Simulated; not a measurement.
# HfO2 (P4_2/nmc): mode 15 B1g against volume, fitted and tested on a withheld row

System: HfO2 (P4_2/nmc), 4 O and 2 Hf in the cell. From the study “HfO2 (P4_2/nmc): zone-centre modes under pressure”.

Method: DFT PBE, scalar-relativistic, plane waves, PAW; PAW set soft_1. Settings shared by all rows: cutoff 420 eV. With the field response the log warns that the k mesh is coarse for the force constants too, so the frequencies are to be taken as unconverged. These are harmonic frequencies at zero temperature: anharmonic shifts, linewidths and thermal expansion are left out. Spin-orbit coupling is left out, which can matter for the heavy elements here. Only the zone centre was solved, so an instability at another wavevector cannot show here.

Without the LO-TO term; each mode is tracked from rest by its pattern, and modes that stay within 0.3 cm⁻¹ of each other stand once; imaginary frequencies occur in the series; shape and atoms are relaxed in each cell where symmetry leaves them free.

Computed values, one withheld:

| volume (Å³/atom) | mode 15 B1g (cm⁻¹) |
| --- | --- |
| 10.263 | 643.3 |
| 10.491 | 627.5 |
| 10.719 | 612.6 |
| 10.947 | 598.6 |
| 11.175 | 585.3 |
| 11.289 | 579.0 |
| 11.403 | 572.9 |
| 11.631 | ? |
| 11.859 | 550.5 |
| 12.087 | 540.6 |

Fit the rows given and predict the mode 15 B1g at volume = 11.631 Å³/atom.

**Law.** A mode obeys ln ω = const − γ ln V where its Grüneisen parameter γ is constant; over this range γ drifts, so a cubic in u = ln(V/11.289) is fitted. In symbols, ln ω = c0 + c1 u + c2 u² + c3 u³, with mode 15 B1g in cm⁻¹.

**Fit.** Least squares on 9 rows gives c0 = 6.36128, c1 = -1.0611, c2 = 0.67024 and c3 = 2.2221.

| volume (Å³/atom) | ln ω | computed | fit | computed − fit |
| --- | --- | --- | --- | --- |
| 10.263 | 6.4666 | 643.3 | 643.26 | 0.04 |
| 10.491 | 6.4417 | 627.5 | 627.53 | -0.03 |
| 10.719 | 6.4177 | 612.6 | 612.62 | -0.02 |
| 10.947 | 6.3946 | 598.6 | 598.54 | 0.06 |
| 11.175 | 6.3721 | 585.3 | 585.30 | 0.00 |
| 11.289 | 6.3613 | 579.0 | 578.99 | 0.01 |
| 11.403 | 6.3507 | 572.9 | 572.89 | 0.01 |
| 11.859 | 6.3108 | 550.5 | 550.54 | -0.04 |
| 12.087 | 6.2927 | 540.6 | 540.58 | 0.02 |

At u = 0 the slope gives γ = −c1 = 1.06, and γ changes by −2 c2 = -1.34 per unit of ln V.

**Prediction.** At volume = 11.631 Å³/atom, the fit gives ln ω = 6.3303, so the law predicts 561.31 cm⁻¹. The computed value is 561.3 cm⁻¹, within one unit of its last digit of the prediction. The row lies between fitted rows, so this is an interpolation.

Wall times in the study that this comes from, which may hold more runs than are used here (PBE, HfO2, 6 atoms, cutoff 420 eV), all on 8 threads of Arm Neoverse V2, shared host:

| run | k-mesh | runs | wall time |
| --- | --- | --- | --- |
| cell relaxation | 6×6×4 | 2 | 3.5 to 3.8 s each |
| cell relaxation | 8×8×4 | 10 | 7.5 to 12 s each |
| DFPT phonons and Raman tensors | 8×8×4 | 1 | 3.2 min |
| DFPT phonons | 8×8×4 | 9 | 57 to 72 s each |

[Hosts, paths, dates, database ids (printed as entryN), source tags and the programs' standing remarks are cut or masked in the printed files.]
